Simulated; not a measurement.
# Calculated records

```cif
data_lif
_symmetry_space_group_name_H-M 'Fm-3m'
_symmetry_Int_Tables_number 225
_cell_length_a 3.9902
_cell_length_b 3.9902
_cell_length_c 3.9902
_cell_angle_alpha 90.000
_cell_angle_beta 90.000
_cell_angle_gamma 90.000
_cell_volume 63.53
loop_
_atom_site_label
_atom_site_type_symbol
_atom_site_symmetry_multiplicity
_atom_site_Wyckoff_symbol
_atom_site_fract_x
_atom_site_fract_y
_atom_site_fract_z
_atom_site_occupancy
Li1 Li 4 a 0.00000 0.00000 0.00000 1
F1 F 4 b 0.50000 0.00000 0.00000 1
_calc_subject 'Quasi-harmonic thermodynamics of LiF (Griceite, Fm-3m)'
_calc_method 'DFT r2SCAN, scalar-relativistic, plane waves, PAW'
_calc_program 'unnamed code'
_calc_settings_of_one_run 'cutoff 580 eV, 12×12×12 k-mesh, fixed occupations, highest temperature 800 K, menu sort level, 4×4×4 q-mesh'
_calc_cost '4 runs, 68 min in all on 4 threads of Intel Xeon at 2.70GHz, shared host (the runs of this entry)'
_calc_notes 'The program’s warnings: thermal expansion settings.'
_calc_settings_of_these_figures 'r2SCAN, 580 eV, k 12×12×12, q 4×4×4'
_calc_volume_expansion_coefficient_at_298_k '117.0 1e-6/K'
_calc_c_p_at_298_k '21.76 J/mol-atom/K'
_calc_entropy_at_298_k '18.60 J/mol-atom/K'
_calc_isothermal_bulk_modulus_at_298_k '63.22 GPa'
_calc_grueneisen_parameter_at_298_k '1.804'
_calc_volume_at_298_k '8.293 Å³/atom'
_calc_principal_linear_expansion_coefficients_at_298_k '39, 39, 39 1e-6/K'
```

[Logs are printed without paths, hosts, clocks, repeated set-up lines and the standing remarks that a program may print on its own settings, such as how far it seeks lower states.]

[Hosts, paths, dates, database ids (printed as entryN), source tags and the programs' standing remarks are cut or masked in the printed files.]

[A step with changed settings may run another functional than the one named; its input shows which.]
